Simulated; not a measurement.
# Eu2ZnSb2: parallel and opposed starts

Wanted: the moments of Eu2ZnSb2 and the energy of each order that was tried.

Main program and level: unnamed code; PBEsol with U = 6 eV on Eu f; plane-wave spin-polarised DFT, collinear, default PAW files, self-consistent single point.

In doubt: couplings from runs with rigid moments are approximate, which bears on exchange couplings and what follows from them.

**1. Set-up**

It takes space group P-6m2 (No. 187, hexagonal). The conventional cell has a = 4.675 Å, b = 4.675 Å, c = 8.134 Å, α = 90.00°, β = 90.00°, γ = 120.00°. Eu has 6 Sb at 3.27 to 3.50 Å and 3 Zn at 3.50 Å nearest. Zn has 3 Sb at 2.70 Å and 6 Eu at 3.50 Å nearest. Sb has 6 Eu at 3.27 Å nearest. Nearest to Sb lie 3 Zn at 2.70 Å and 6 Eu at 3.50 Å. Farther neighbours are not listed.

**2. Start 1: ferro ++**

The first start has every moment pointing the same way.

The input, input.yaml:

```yaml
crystal:
  lattice:
    - [4.6751830375, 0.0, 0.0]
    - [-2.3375915188, 4.0488272778, 0.0]
    - [0.0, 0.0, 8.133557]
  atoms:
    - { symbol: Eu, position: [0.66666667, 0.33333333, 0.226403], spin: 7.0 }
    - { symbol: Eu, position: [0.66666667, 0.33333333, 0.773597], spin: 7.0 }
    - { symbol: Zn, position: [0.0, 0.0, 0.5] }
    - { symbol: Sb, position: [0.0, 0.0, 0.0] }
    - { symbol: Sb, position: [0.33333333, 0.66666667, 0.5] }
magnetization:
  spin_polarized: true
kpoints:
  mp_grid: { grid: [10, 10, 6] }
hamiltonian:
  xc: pbesol
  hubbard:
    sites: [{ species: Eu, l: f, u_eff: 6.0 }]
    projectors: ortho-atomic
scf:
  occupations: { method: fermi_dirac, width: 0.1 }
checkpoint:
  write: ground.run
  compress: false
  write_wavefunctions: false
  write_every: 100000
```

Launch:

```sh
$ dft run input.yaml --threads 4 --pin off --max-ram 8192MiB --backend cpu --events-out ev --progress --plain --runs-dir out
```

Numbers of over 12 decimals in the logs are rounded to 6 here.

Output:

```text
Engine: dft, aarch64-unknown-linux-gnu
Pseudopotentials: kind: paw
Pseudopotential: Eu, paw, valence charge 17, recommended cutoff 420 eV (normal), Eu.paw
Pseudopotential: Zn, paw, valence charge 12, recommended cutoff 420 eV (normal), Zn.paw
Pseudopotential: Sb, paw, valence charge 15, recommended cutoff 420 eV (normal), Sb.paw
Functional definition: PBEsol
  exchange = pbesol_x
  correlation = pbesol_c
Crystal: 5 atoms, lattice volume = 153.960 Å³
Basis set: ecut = 420 eV, 2997 PW (Γ)
Bands: 55, of which v1, the nominal top of the filled ones, is band 38 counted from 1 (37 counted from 0)
Symmetry: 12 space group operations
Space group: P-6m2 (ITA 187), of the structure as read, at distance tolerance 5.4e-5 Å
Magnetic group: BNS 187.209 (UNI 1439), of the structure as read, at distance tolerance 5.4e-5 Å
k-points: 56 of 600 (time reversal used)
Non-local potential: Eu, projectors of the file, l = 0: 3, l = 1: 2, l = 2: 2, l = 3: 3
Non-local potential: Zn, projectors of the file, l = 0: 2, l = 1: 2, l = 2: 3, l = 3: 1
Non-local potential: Sb, projectors of the file, l = 0: 2, l = 1: 2, l = 2: 2, l = 3: 2
PAW form: soft (Blöchl's): semilocal exchange-correlation on the pseudo side does not see the compensation charge
PAW frozen core: Eu, regenerated for the run's functional, and the local potential with it (the file was generated under x = pbe(κ = 0.804, μ = 0.219515), c = pbe(β = 0.066725))
PAW frozen core: Zn, regenerated for the run's functional, and the local potential with it (the file was generated under x = pbe(κ = 0.804, μ = 0.219515), c = pbe(β = 0.066725))
PAW frozen core: Sb, regenerated for the run's functional, and the local potential with it (the file was generated under x = pbe(κ = 0.804, μ = 0.219515), c = pbe(β = 0.066725))
PAW one-centre angular grid: Eu, 590 points (default); XC on 64 Gauss nodes
PAW one-centre angular grid: Zn, 590 points (default); XC on 64 Gauss nodes
PAW one-centre angular grid: Sb, 590 points (default); XC on 64 Gauss nodes
Initial density: superposition of atomic densities (chi_scale 0.1, normalization cell, long waves kept (reshape's long-wave potential 0.14 eV rms))
Initial wavefunctions: pseudopotential atomic-orbital guess
Functional: x = pbesol(κ = 0.804, μ = 0.123457), c = pbesol(β = 0.046)
SCF iter   1: F=—  HF=-33425.205106 eV  |F-HF|=—  |Δ(HF+E_count)|=         —  Δρ=4.98e-2 (↑4.98e-2 ↓2.73e-2)  dr2=5.04e0  dr2_m=1.14e0  M=13.910 μB ∫|m|=14.156 μB  β_m=0.30  ethr=3.10e-3  ⟨swp⟩=6.1  Hψ=24303  notcnv=0  defer=73
preconditioner: auto → Kerker (q_TF=auto, 2.425 Å⁻¹)  [metal: Δε(μ)=0.020 eV  Ē_g=12.426 eV  σ=0.100 eV  W_gap=0.05  n_scr=36 (ndim 8)  ℏωp=21.6 eV  f_vac=0.000  D(μ)=0.90/eV (n_scr^D=2)]
spin=Collinear: Kerker preconditioning applied to the charge; magnetization (m = ρ↑ − ρ↓) channel mixes plain (no charge-response kernel on spin).
SCF iter   2: F=—  HF=-33426.960321 eV  |F-HF|=—  |Δ(HF+E_count)|=    1.76e0  Δρ=3.14e-2 (↑3.14e-2 ↓1.88e-2)  dr2=2.41e0  dr2_m=4.86e-1  M=13.943 μB ∫|m|=14.190 μB  β_m=0.48  ethr=3.10e-3  ⟨swp⟩=3.7  Hψ=12894  notcnv=0  defer=1
SCF iter   3: F=—  HF=-33428.695502 eV  |F-HF|=—  |Δ(HF+E_count)|=    1.74e0  Δρ=1.36e-2 (↑1.36e-2 ↓6.73e-3)  dr2=8.97e-1  dr2_m=5.73e-2  M=14.035 μB ∫|m|=14.303 μB  β_m=0.66  ethr=3.10e-3  ⟨swp⟩=4.5  Hψ=17998  notcnv=0  defer=6
SCF iter   4: F=—  HF=-33428.864990 eV  |F-HF|=—  |Δ(HF+E_count)|=   1.69e-1  Δρ=4.66e-3 (↑4.66e-3 ↓2.93e-3)  dr2=9.54e-2  dr2_m=9.17e-3  M=14.088 μB ∫|m|=14.344 μB  β_m=0.73  ethr=1.18e-3  ⟨swp⟩=5.9  Hψ=18619  notcnv=0  defer=19
SCF iter   5: F=—  HF=-33428.948255 eV  |F-HF|=—  |Δ(HF+E_count)|=   8.33e-2  Δρ=1.74e-3 (↑1.74e-3 ↓1.64e-3)  dr2=3.76e-2  dr2_m=2.95e-4  M=14.072 μB ∫|m|=14.330 μB  β_m=0.81  ethr=1.25e-4  ⟨swp⟩=3.0  Hψ=10762  notcnv=0  defer=2
SCF iter   6: F=—  HF=-33428.962667 eV  |F-HF|=—  |Δ(HF+E_count)|=   1.44e-2  Δρ=1.99e-3 (↑1.96e-3 ↓1.99e-3)  dr2=1.41e-2  dr2_m=3.92e-5  M=14.068 μB ∫|m|=14.328 μB  β_m=0.65  ethr=4.95e-5  ⟨swp⟩=2.6  Hψ=10596  notcnv=0  defer=3
SCF iter   7: F=—  HF=-33428.956244 eV  |F-HF|=—  |Δ(HF+E_count)|=   6.42e-3  Δρ=4.91e-4 (↑4.91e-4 ↓2.93e-4)  dr2=9.99e-4  dr2_m=4.04e-5  M=14.065 μB ∫|m|=14.328 μB  β_m=0.83  ethr=1.86e-5  ⟨swp⟩=2.2  Hψ=9026  notcnv=0  defer=2
SCF iter   8: F=—  HF=-33428.957324 eV  |F-HF|=—  |Δ(HF+E_count)|=   1.08e-3  Δρ=3.55e-4 (↑3.55e-4 ↓1.13e-4)  dr2=3.43e-4  dr2_m=4.67e-5  M=14.056 μB ∫|m|=14.330 μB  β_m=0.91  ethr=1.31e-6  ⟨swp⟩=2.5  Hψ=12023  notcnv=0  defer=3
Initial density: handed on by an earlier stage of this run
iter 1 solved again at ethr=6.74e-7 eV; its pass at ethr=1.32e-6 eV (dr2=5.12e-4 eV) is discarded
SCF iter   1: F=—  HF=-33428.957380 eV  |F-HF|=—  |Δ(HF+E_count)|=         —  Δρ=4.92e-4 (↑4.92e-4 ↓1.20e-4)  dr2=5.50e-4  dr2_m=8.94e-5  M=14.054 μB ∫|m|=14.329 μB  ethr=6.74e-7  ⟨swp⟩=1.9  Hψ=49536  notcnv=0
iteration 1: the SCF starts in the orbital order of the open f shells that the search before it chose, by its bands or by converging an SCF in each of two, with that order's moments; no other order was found more than 0.2 meV higher (one found slightly lower counts as degenerate)
preconditioner: auto → Kerker (q_TF=auto, 2.425 Å⁻¹)  [metal: Δε(μ)=0.044 eV  Ē_g=12.389 eV  σ=0.100 eV  W_gap=0.11  n_scr=36 (ndim 8)  ℏωp=21.6 eV  f_vac=0.013  D(μ)=1.83/eV (n_scr^D=2)]
spin=Collinear: Kerker preconditioning applied to the charge; magnetization (m = ρ↑ − ρ↓) channel mixes plain (no charge-response kernel on spin).
SCF iter   2: F=—  HF=-33428.958170 eV  |F-HF|=—  |Δ(HF+E_count)|=   7.91e-4  Δρ=8.64e-4 (↑8.64e-4 ↓2.18e-4)  dr2=2.68e-3  dr2_m=1.86e-4  M=14.057 μB ∫|m|=14.336 μB  β_m=0.30  ethr=6.74e-7  ⟨swp⟩=2.8  Hψ=13113  notcnv=0
SCF iter   3: F=—  HF=-33428.957604 eV  |F-HF|=—  |Δ(HF+E_count)|=   5.66e-4  Δρ=2.28e-4 (↑2.28e-4 ↓1.46e-4)  dr2=8.24e-4  dr2_m=4.80e-6  M=14.054 μB ∫|m|=14.334 μB  β_m=0.34  ethr=6.74e-7  ⟨swp⟩=2.0  Hψ=11780  notcnv=0
SCF iter   4: F=—  HF=-33428.957505 eV  |F-HF|=—  |Δ(HF+E_count)|=   9.90e-5  Δρ=1.01e-4 (↑8.05e-5 ↓1.01e-4)  dr2=3.46e-4  dr2_m=1.66e-6  M=14.053 μB ∫|m|=14.334 μB  β_m=0.66  ethr=6.74e-7  ⟨swp⟩=1.7  Hψ=7593  notcnv=0
SCF iter   5: F=—  HF=-33428.957434 eV  |F-HF|=—  |Δ(HF+E_count)|=   7.08e-5  Δρ=4.85e-5 (↑4.85e-5 ↓3.89e-5)  dr2=1.98e-5  dr2_m=3.07e-7  M=14.053 μB ∫|m|=14.334 μB  β_m=0.79  ethr=4.55e-7  ⟨swp⟩=1.6  Hψ=7213  notcnv=0
SCF iter   6: F=—  HF=-33428.957437 eV  |F-HF|=—  |Δ(HF+E_count)|=   2.93e-6  Δρ=5.17e-5 (↑5.17e-5 ↓4.85e-5)  dr2=1.32e-5  dr2_m=3.37e-8  M=14.053 μB ∫|m|=14.335 μB  β_m=0.79  ethr=2.60e-8  ⟨swp⟩=2.0  Hψ=8314  notcnv=0
SCF iter   7: F=—  HF=-33428.957431 eV  |F-HF|=—  |Δ(HF+E_count)|=   6.68e-6  Δρ=1.11e-5 (↑1.11e-5 ↓8.42e-6)  dr2=8.17e-7  dr2_m=4.44e-8  M=14.053 μB ∫|m|=14.335 μB  β_m=0.89  ethr=1.74e-8  ⟨swp⟩=2.0  Hψ=7559  notcnv=0
SCF iter   8: F=—  HF=-33428.957431 eV  |F-HF|=—  |Δ(HF+E_count)|=   6.46e-9  Δρ=6.11e-6 (↑6.11e-6 ↓3.58e-6)  dr2=2.94e-7  dr2_m=8.86e-9  M=14.053 μB ∫|m|=14.335 μB  β_m=0.95  ethr=1.08e-9  ⟨swp⟩=2.0  Hψ=8013  notcnv=0
SCF iter   9: F=-33428.957431 eV  HF=-33428.957431 eV  |F-HF|=6.62e-9  |Δ(HF+E_count)|=   2.06e-8  Δρ=1.47e-6 (↑1.47e-6 ↓1.34e-6)  dr2=2.56e-8  dr2_m=2.39e-10  M=14.053 μB ∫|m|=14.335 μB  ethr=1.32e-10  ⟨swp⟩=5.0  Hψ=22154  notcnv=0
SCF 1 converged in 9 iterations: F = -33428.957431 eV  dr2 = 2.56e-8
  greatest PAW one-centre occupation: 1.000 electrons in one spin orbital (limit 2), on the Eu atom at site 0 (counted from 0), in its partial waves of l = 0
SCF converged after 17 iterations (8 of them in the search for the orbital order of the open f shells)
Magnetization: 14.0528 μB (45.0264 up, 30.9736 down)
Absolute magnetization: 14.3384 μB (∫|ρ↑−ρ↓|, with the PAW one-centre terms)
Spin contamination: 0.0952 ħ² per cell (⟨S²⟩ above its minimum at these occupations)
Per-site moments (μB) at R_I (Å): [(6.924846, 1.347857), (6.924846, 1.347857), (0.010757, 1.113428), (-0.087684, 1.347857), (-0.021113, 1.113428)]
Free energy (F): -33428.957431 eV
Harris-Foulkes:  -33428.957431 eV  (|F-HF|=6.62e-9)
Internal energy: -33428.892884 eV  (E = F + TS)
E sigma→0 (E₀):  -33428.925157 eV
Entropy (-TS):   -0.064547 eV (-12.909 meV/atom)
Fermi energy:    9.238887 eV
--- Per-component energies (eV) ---
  E_band       = -390.327862
  E_kinetic    = 1245.733976
  E_local      = -9305.506221  (includes V_loc(G=0)·N_el)
  E_nonlocal   = 2311.350040
  E_hartree    = 3945.946523
  E_xc         = -759.742470
  E_vxc        = -647.012399  (∫ρ·V_xc dr)
  E_hubbard    = 0.350287  (on-site DFT+U / exact-exchange correction)
  E_vhub       = -41.026869  (the Hubbard potential's part of the band-sum identity)
  E_paw        = -23374.393985  (= ΣΔE_a)
  E_vpaw       = -1845.763640  (= ΣTr[D̂ρ^β])
  E_aug_tail   = -0.000373  (compensation charges beyond the density's cutoff)
  E_ewald      = -7495.265393
  E_core_change = 2.634731  (= ΣΔE_core)
  E_smearing   = -0.064547  (= −TS)
  E_closure    = 0.000000  (closes the sum)
  Σ components = -33428.957431   (vs F -33428.957431, Δ=0.00e0)
--- Band table (eV; the first three rows and the last of 112) ---
  k-point 0 ↑: bands = [... 34 lower, 7.5672, 7.5672, 7.5922, 7.5922, 7.5922, 7.5951, 7.7687, 7.7687, ... 13 higher]
  k-point 1 ↑: bands = [... 34 lower, 7.5248, 7.5357, 7.5774, 7.5774, 7.5923, 7.5949, 7.8623, 7.8623, ... 13 higher]
  k-point 2 ↑: bands = [... 34 lower, 7.5148, 7.5549, 7.5549, 7.5759, 7.5926, 7.5947, 8.0242, 8.0242, ... 13 higher]
  k-point 55 ↓: bands = [... 34 lower, 13.0111, 13.2368, 13.4005, 13.6417, 14.0597, 14.7063, 14.7280, 14.8627, ... 13 higher]
Occupation matrices written to <dir>
```

Run time: 79 s. Hardware: 4 threads of Arm Neoverse V1, shared host; peak memory 1.2 GiB; 5 min of CPU time.

Site moment by atom:

| atom | site moment (μB) |
| --- | --- |
| Eu1 | 6.92 |
| Eu2 | 6.92 |
| Zn3 | 0.01 |
| Sb4 | -0.09 |
| Sb5 | -0.02 |

The run ends ferromagnetic, with moments up to 6.92 μB.

**3. Run 2 (antiferro +−)**

Opposed moments come next; the k mesh has the same density, so that energies compare.

Edit input.yaml of step 2 so:

```diff
@@ -7,3 +7,3 @@
     - { symbol: Eu, position: [0.66666667, 0.33333333, 0.226403], spin: 7.0 }
-    - { symbol: Eu, position: [0.66666667, 0.33333333, 0.773597], spin: 7.0 }
+    - { symbol: Eu, position: [0.66666667, 0.33333333, 0.773597], spin: -7.0 }
     - { symbol: Zn, position: [0.0, 0.0, 0.5] }
```

Output:

```text
[...]
Crystal: 5 atoms, lattice volume = 153.960 Å³
Basis set: ecut = 420 eV, 2997 PW (Γ)
Bands: 55, of which v1, the nominal top of the filled ones, is band 38 counted from 1 (37 counted from 0)
Symmetry: 6 space group operations
[...]
k-points: 72 of 600 (time reversal used)
[...]
Starting magnetic order: altermagnet, g-wave, bulk spin-momentum locking; spin-degenerate planes through Γ normal to [0 0 1], [1 -1 0], [1 2 0], [2 1 0] of the run's lattice
[...]
SCF iter   1: F=—  HF=-33425.191330 eV  |F-HF|=—  |Δ(HF+E_count)|=         —  Δρ=4.02e-2 (↑4.02e-2 ↓4.02e-2)  dr2=5.01e0  dr2_m=1.14e0  M=-0.000 μB ∫|m|=14.077 μB  β_m=0.30  ethr=3.10e-3  ⟨swp⟩=6.0  Hψ=30837  notcnv=0  defer=10
[...]
SCF iter   9: F=-33428.958722 eV  HF=-33428.958722 eV  |F-HF|=3.74e-9  |Δ(HF+E_count)|=   2.63e-8  Δρ=2.62e-6 (↑2.52e-6 ↓2.62e-6)  dr2=6.41e-8  dr2_m=2.44e-9  M=0.000 μB ∫|m|=14.317 μB  ethr=1.32e-10  ⟨swp⟩=6.4  Hψ=33840  notcnv=0
SCF 1 converged in 9 iterations: F = -33428.958722 eV  dr2 = 6.41e-8
[...]
SCF converged after 17 iterations (8 of them in the search for the orbital order of the open f shells)
Magnetization: 0.0000 μB (38.0000 up, 38.0000 down)
Absolute magnetization: 14.3201 μB (∫|ρ↑−ρ↓|, with the PAW one-centre terms)
[...]
Per-site moments (μB) at R_I (Å): [(6.936612, 1.347857), (-6.936611, 1.347857), (-2.215436078950337e-8, 1.113428), (7.862889146842448e-8, 1.347857), (-4.247272160014555e-9, 1.113428)]
Free energy (F): -33428.958722 eV
[...]
Internal energy: -33428.894872 eV  (E = F + TS)
E sigma→0 (E₀):  -33428.926797 eV
Entropy (-TS):   -0.063850 eV (-12.770 meV/atom)
Fermi energy:    9.239843 eV
[...]
--- Band table (eV; the first three rows and the last of 144) ---
  k-point 0 ↑: bands = [... 34 lower, 7.7746, 8.5475, 9.3968, 9.5048, 9.5048, 10.2971, 10.6893, 10.6893, ... 13 higher]
  k-point 1 ↑: bands = [... 34 lower, 7.8179, 8.4434, 9.0699, 9.4014, 9.4014, 10.6449, 10.7261, 10.7261, ... 13 higher]
  k-point 2 ↑: bands = [... 34 lower, 7.9112, 8.0349, 8.8562, 9.2008, 9.2008, 10.8368, 10.8368, 11.1682, ... 13 higher]
  k-point 71 ↓: bands = [... 34 lower, 7.6296, 7.9123, 8.0790, 8.4719, 9.5702, 11.5807, 12.2025, 12.5830, ... 13 higher]
Occupation matrices written to <dir>
```

Elapsed: 96 s, on 4 threads; peak memory 1.4 GiB.

Site moment by atom:

| atom | site moment (μB) |
| --- | --- |
| Eu1 | 6.94 |
| Eu2 | -6.94 |
| Zn3 | 0.00 |
| Sb4 | 0.00 |
| Sb5 | 0.00 |

The run ends antiferromagnetic, with moments up to 6.94 μB, 0.258 meV an atom below the first run in free energy.

**4. Run 3 (antiferro q=(0,1/2,0) +−−+)**

Wavevectors q are in fractions of the reciprocal vectors of the first cell as typed.

This order needs a doubled cell of 10 atoms.

input.yaml, the sections that differ from step 3:

```yaml
crystal:
  lattice:
    - [4.6751830375, 0.0, 0.0]
    - [-4.6751830376, 8.0976545556, 0.0]
    - [0.0, 0.0, 8.133557]
  atoms:
    - { symbol: Eu, position: [0.66666667, 0.166666665, 0.226403], spin: 7.0 }
    - { symbol: Eu, position: [0.66666667, 0.666666665, 0.226403], spin: -7.0 }
    - { symbol: Eu, position: [0.66666667, 0.166666665, 0.773597], spin: -7.0 }
    - { symbol: Eu, position: [0.66666667, 0.666666665, 0.773597], spin: 7.0 }
    - { symbol: Zn, position: [0.0, 0.0, 0.5] }
    - { symbol: Zn, position: [0.0, 0.5, 0.5] }
    - { symbol: Sb, position: [0.0, 0.0, 0.0] }
    - { symbol: Sb, position: [0.0, 0.5, 0.0] }
    - { symbol: Sb, position: [0.33333333, 0.333333335, 0.5] }
    - { symbol: Sb, position: [0.33333333, 0.833333335, 0.5] }
kpoints:
  mp_grid: { grid: [10, 5, 6] }
# magnetization, hamiltonian, scf, checkpoint: as in step 3
```

Output:

```text
[... 8 set-up lines as in the run before ...]
Crystal: 10 atoms, lattice volume = 307.920 Å³
Basis set: ecut = 420 eV, 6023 PW (Γ)
[...]
SCF iter   4: F=—  HF=-66857.909104 eV  |F-HF|=—  |Δ(HF+E_count)|=   5.07e-5  Δρ=3.03e-5 (↑3.03e-5 ↓3.00e-5)  dr2=1.30e-4  dr2_m=6.41e-8  M=-0.000 μB ∫|m|=28.505 μB  β_m=0.52  ethr=5.48e-8  ⟨swp⟩=1.9  Hψ=19254  notcnv=0
SCF iter   5: F=—  HF=-66857.909083 eV  |F-HF|=—  |Δ(HF+E_count)|=   2.07e-5  Δρ=1.81e-5 (↑1.80e-5 ↓1.81e-5)  dr2=7.14e-6  dr2_m=1.56e-7  M=-0.000 μB ∫|m|=28.505 μB  β_m=0.76  ethr=5.48e-8  ⟨swp⟩=1.6  Hψ=16012  notcnv=0
Error: SIGTERM received: cancelled by the caller after 5 completed SCF iterations
```

Elapsed: 6.4 min, on 4 threads; peak memory 4.3 GiB.

The run was cut off at its time limit.

The program's message: “Error: SIGTERM received: cancelled by the caller after 5 completed SCF iterations”

**5. Start 4: antiferro q=(0,0,1/2) +−−+**

The density is converged from the given moments; the state reached depends on that start.

The cell is doubled to 10 atoms to hold this order.

input.yaml, the sections that differ from step 4:

```yaml
crystal:
  lattice:
    - [4.6751830375, 0.0, 0.0]
    - [-2.3375915188, 4.0488272778, 0.0]
    - [0.0, 0.0, 16.267114]
  atoms:
    - { symbol: Eu, position: [0.66666667, 0.33333333, 0.1132015], spin: 7.0 }
    - { symbol: Eu, position: [0.66666667, 0.33333333, 0.6132015], spin: -7.0 }
    - { symbol: Eu, position: [0.66666667, 0.33333333, 0.3867985], spin: -7.0 }
    - { symbol: Eu, position: [0.66666667, 0.33333333, 0.8867985], spin: 7.0 }
    - { symbol: Zn, position: [0.0, 0.0, 0.25] }
    - { symbol: Zn, position: [0.0, 0.0, 0.75] }
    - { symbol: Sb, position: [0.0, 0.0, 0.0] }
    - { symbol: Sb, position: [0.0, 0.0, 0.5] }
    - { symbol: Sb, position: [0.33333333, 0.66666667, 0.25] }
    - { symbol: Sb, position: [0.33333333, 0.66666667, 0.75] }
kpoints:
  mp_grid: { grid: [10, 10, 3] }
# magnetization, hamiltonian, scf, checkpoint: as in step 4
```

Output:

```text
[...]
Crystal: 10 atoms, lattice volume = 307.920 Å³
Basis set: ecut = 420 eV, 6001 PW (Γ)
Bands: 108, of which v1, the nominal top of the filled ones, is band 76 counted from 1 (75 counted from 0)
[... 1 set-up line as in the run before ...]
[...]
k-points: 28 of 300 (time reversal used)
[...]
Free energy (F): -66857.906059 eV
[...]
Internal energy: -66857.777116 eV  (E = F + TS)
E sigma→0 (E₀):  -66857.841587 eV
Entropy (-TS):   -0.128943 eV (-12.894 meV/atom)
Fermi energy:    9.238843 eV
[...]
Occupation matrices written to <dir>
[key lines of the parts left out:]
SCF converged after 18 iterations (9 of them in the search for the orbital order of the open f shells)
Magnetization: 0.0000 μB (76.0000 up, 76.0000 down)
```

Elapsed: 2.9 min, on 4 threads; peak memory 2.3 GiB; 12 min of CPU time.

The run ends antiferromagnetic, with moments up to 6.92 μB, 0.880 meV an atom above the first run in free energy.

**6. Energies of the orders**

Lowest of the starts tried; no proof of the ground state. Ranking, by row:

| typed order | final state | order kept | energy over the lowest (meV an atom) | energy (meV a magnetic atom) | largest moment (μB) | net moment (μB a cell) | atoms |
| --- | --- | --- | --- | --- | --- | --- | --- |
| antiferro +- | antiferromagnetic | yes | 0 | 0 | 6.937 | 0 | 5 |
| ferro ++ | ferromagnetic | yes | 0.258 | 0.646 | 6.925 | 14.05 | 5 |
| antiferro q=(0,0,1/2) +--+ | antiferromagnetic | yes | 1.139 | 2.846 | 6.924 | 0 | 10 |

**7. Against a Heisenberg model**

Couplings from a run on the lowest state (rigid moments), the nearest shells, then any above a tenth of the largest J:

| pair | distance (Å) | mean J (meV) | range within the shell (meV) |
| --- | --- | --- | --- |
| Eu–Eu | 3.68 | 0.418 | 0 |
| Eu–Eu | 4.45 | 0.262 | 0 |
| Eu–Eu | 4.68 | -0.0281 | 0 |
| Eu–Eu | 5.95 | -0.407 | 0 |
| Eu–Eu | 6.45 | 0.0815 | 0 |
| Eu–Eu | 8.10 | -0.00776 | 0 |
| Eu–Eu | 8.13 | 0.0450 | 0 |
| Eu–Eu | 8.90 | 0.00734 | 0 |

With E = −Σ J e·e over ordered pairs, summed pair by pair out to 11.48 Å, the orders cost (meV a magnetic atom):

| typed order | self-consistent | from the couplings |
| --- | --- | --- |
| antiferro +- | 0.0 | 0.0 |
| ferro ++ | 0.6 | 2.6 |
| antiferro q=(0,0,1/2) +--+ | 2.8 | 3.8 |

**8. Summary of results**

```json
{
  "lowest state found": "antiferromagnetic (typed antiferro +−)",
  "largest site moment in that state": "6.94 μB",
  "net moment a cell in that state": "0 μB",
  "next state": "ferromagnetic, 0.646 meV a magnetic atom higher"
}
```

**Reading.** Of the runs that finished, the antiferromagnetic state from the start «antiferro +−» lies lowest, with moments up to 6.94 μB, 0.65 meV a magnetic atom below the next, a ferromagnetic state. The two lowest states lie so close that the mesh, the functional or spin–orbit coupling could swap them. The moments on Eu change by no more than 1 % between the orders, so they keep their size. A coupling run on the lowest state with moments reads a negative rotation (-3.9 meV a cell at q = (0.00, 0.00, -0.50) of its cell, a point of a coarse mesh), so another order, collinear or not, may lie lower; for orders in the ranking the self-consistent energies outweigh this reading. The couplings rank the orders as the self-consistent runs do; the largest miss is 1.99 meV, on an order at 0.646 meV. Not in the ranking, since the run did not finish: «antiferro q=(0,1/2,0) +−−+». These are free energies at a smearing of 0.1 eV; extrapolated to zero width the step to the next state is 0.820 meV a magnetic atom.

Caveats: Only free energies at a smearing of 0.1 eV are compared; with states at the Fermi level the differences shift at zero width. Only 3 distinct end states were reached, which is no proof of the ground state: further patterns and wavevectors are not in the ranking. The cell is a computed entry of a database, at its computed volume; whether it is the phase that this substance takes at low temperature was not checked, so the results belong to this structure alone. The 4f shell is half filled, so it carries no orbital moment to first order.

[Logs and program files are shortened in this print: banners, set-up blocks, solver, clock and traceback lines can be left out without a mark of their own.]

[Logs are printed without paths, hosts, clocks, repeated set-up lines and the standing remarks that a program may print on its own settings, such as how far it seeks lower states.]

[Hosts, paths, dates, database ids (printed as entryN), source tags and the programs' standing remarks are cut or masked in the printed files.]

[Where a cell is said to come from a database of computed structures, the database is the Materials Project.]
